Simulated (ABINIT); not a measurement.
Records of electronic-structure calculations.

**Sr (Strontium): from the cell to the phonon bands**

The structure is cubic, space group Fm-3m (No. 225). The conventional cell has a = 5.783 Å, b = 5.783 Å, c = 5.783 Å, α = 90.00°, β = 90.00°, γ = 90.00°. Nearest to Sr lie 12 Sr at 4.09 Å.

```
Sr
1.0
     0.00000    2.89160    2.89160
     2.89160    0.00000    2.89160
     2.89160    2.89160    0.00000
Sr
1
Direct
  0.00000 0.00000 0.00000
```

```
method                                                             : DFT LDA, scalar-relativistic, plane waves, PseudoDojo norm-conserving pseudopotentials
program                                                            : ABINIT 10.8.3
settings of one run                                                : cutoff 28 Ha, 8×8×8 k-mesh, nonlocal form Legendre, Gaussian occupations, smearing width 0.001 Ha, tolvrs 1.00e-10, 4×4×4 q-mesh
notes                                                              : The program’s warnings: ASR/=0 not allowed with q/=0 => ASR reset to 0 locally 
. These are harmonic frequencies at zero temperature: anharmonic shifts and linewidths and thermal expansion are left out.
space group after relaxation                                       : Fm-3m
volume per atom                                                    : 48.4 Å³
gap on the k-mesh                                                  : 0.136 eV
q mesh                                                             : 4×4×4
lowest mode on the q mesh (acoustic ones at the zone centre apart) : 36.9 cm⁻¹
zero-point energy per atom                                         : 13.9 meV
heat capacity at 300 K                                             : 24.7 J/(mol atoms K)
vibrational entropy at 300 K                                       : 51.9 J/(mol atoms K)
imaginary modes on the q mesh                                      : none
```

Sr (Strontium) is dynamically stable on the 4×4×4 mesh; its spectrum reaches 115 cm⁻¹. The base run prints -0.34 GPa, mostly the error of a finite basis; the relaxation, with a smoothed and higher cutoff, had brought the cell to rest.

Wall times in the study that this comes from, which may hold more runs than are used here (ABINIT, LDA, Sr, 1 atom), on shared hosts:

| run | k-mesh | cutoff | q-mesh | hardware | wall time |
| --- | --- | --- | --- | --- | --- |
| single point | 6×6×6 | 28 Ha | – | 4 MPI ranks of Arm Neoverse V2 | 3.8 s |
| relax cell and atoms | 8×8×8 | 35 Ha | – | 4 MPI ranks of Arm Neoverse V2 | 47 s |
| single point | 8×8×8 | 28 Ha | – | 4 MPI ranks of Arm Neoverse V2 | 7.2 s |
| zone-centre linear response | 8×8×8 | 28 Ha | – | 4 MPI ranks of Arm Neoverse V2 | 18 s |
| phonons by linear response | 8×8×8 | 28 Ha | 4×4×4 | 4 MPI ranks of Arm Neoverse V2 | 18 min |
| phonon dispersion | 8×8×8 | 28 Ha | 4×4×4 | 1 thread of Arm Neoverse V2 | 0.53 s |
| phonon density of states | 8×8×8 | 28 Ha | 4×4×4 | 1 thread of Arm Neoverse V2 | 0.55 s |

Each time is that of one step. Some steps read the files of earlier runs, which need not all be listed here.

[Host names and launcher messages were left out of these logs when they were recorded.]

[Logs are printed without paths, hosts, clocks, repeated set-up lines and the standing remarks that a program may print on its own settings, such as how far it seeks lower states.]

[Hosts, paths, dates, database ids (printed as entryN), source tags and the programs' standing remarks are cut or masked in the printed files.]
